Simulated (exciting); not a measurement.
Two BSE runs for the B K edge of BAsO4, space group I-4. Run A: exciting, all-electron LAPW+lo, LDA, exchange and screened direct term (singlet BSE), 3×3×4 shifted k points, 25 conduction bands, |G+q| up to 3 bohr⁻¹, full RPA screening with nempty = 50, Lorentzian half width 0.45 eV. Run B has a fault in its input.

Energy from the Kohn–Sham onset, core level to the lowest empty state found on the meshes used; one zero for both, scaled to A's maximum:

```csv
E (eV),A,B
-6.5,0.01,0.00
-6.0,0.02,0.00
-5.5,0.02,0.00
-5.0,0.02,0.00
-4.5,0.03,0.00
-4.0,0.03,0.00
-3.5,0.05,0.00
-3.0,0.06,0.00
-2.5,0.10,0.01
-2.0,0.16,0.01
-1.5,0.35,0.02
-1.0,0.88,0.05
-0.5,0.85,0.09
0.0,0.75,0.05
0.5,0.85,0.03
1.0,0.91,0.03
1.5,0.56,0.07
2.0,0.34,0.11
2.5,0.35,0.06
3.0,0.43,0.03
3.5,0.54,0.01
4.0,0.70,0.01
4.5,0.54,0.00
5.0,0.31,0.00
5.5,0.23,0.00
6.0,0.19,0.00
6.5,0.15,0.00
7.0,0.13,0.00
7.5,0.12,0.00
8.0,0.11,0.00
8.5,0.10,0.00
9.0,0.10,0.00
9.5,0.11,0.00
10.0,0.12,0.00
10.5,0.11,0.00
11.0,0.11,0.00
11.5,0.10,0.00
12.0,0.09,0.00
12.5,0.10,0.00
13.0,0.11,0.00
13.5,0.10,0.00
14.0,0.10,0.00
14.5,0.10,0.00
15.0,0.09,0.00
15.5,0.08,0.00
16.0,0.08,0.00
16.5,0.07,0.00
17.0,0.07,0.00
17.5,0.07,0.00
18.0,0.07,0.00
18.5,0.06,0.00
19.0,0.05,0.00
```

The database entry behind the starting cell is an old determination (1934), so it need not match the best structure at ambient conditions.

Question: What most likely went wrong in run B?

Far too few conduction bands in the BSE (conduction bands from 25 to 2). The spectrum differs from run A by 94 % r.m.s. The highest maximum lies at 1.9 eV (0.11), against -0.8 eV (1.00). The first bright state moves from -0.92 to -0.64 eV. Transitions to the missing bands are absent and can't mix into the lines that are left. Other settings could leave a like mark; this is the change that was made.

Measured cost of this study's runs, whether or not they are used above (exciting, LDA, LAPW, BAsO4, 6 atoms), all on 2 MPI ranks of Arm Neoverse V1, shared host:

| run | k-mesh | empty bands | runs | wall time |
| --- | --- | --- | --- | --- |
| SCF | 4×4×4 | – | 2 | 7.7 to 8.2 min each |
| core-level BSE | 3×3×4 | 25 | 1 | 28 min |
| core-level BSE, from stored matrix elements (altered settings) | 3×3×4 | 2 | 1 | 2.3 min |

Each time is that of one step. Some steps read the files of earlier runs, which need not all be listed here.

[Banner, clock and machine lines of the logs are left out without a mark of their own.]

[Logs are printed without paths, hosts, clocks, repeated set-up lines and the standing remarks that a program may print on its own settings, such as how far it seeks lower states.]

[Hosts, paths, dates, database ids (printed as entryN), source tags and the programs' standing remarks are cut or masked in the printed files.]
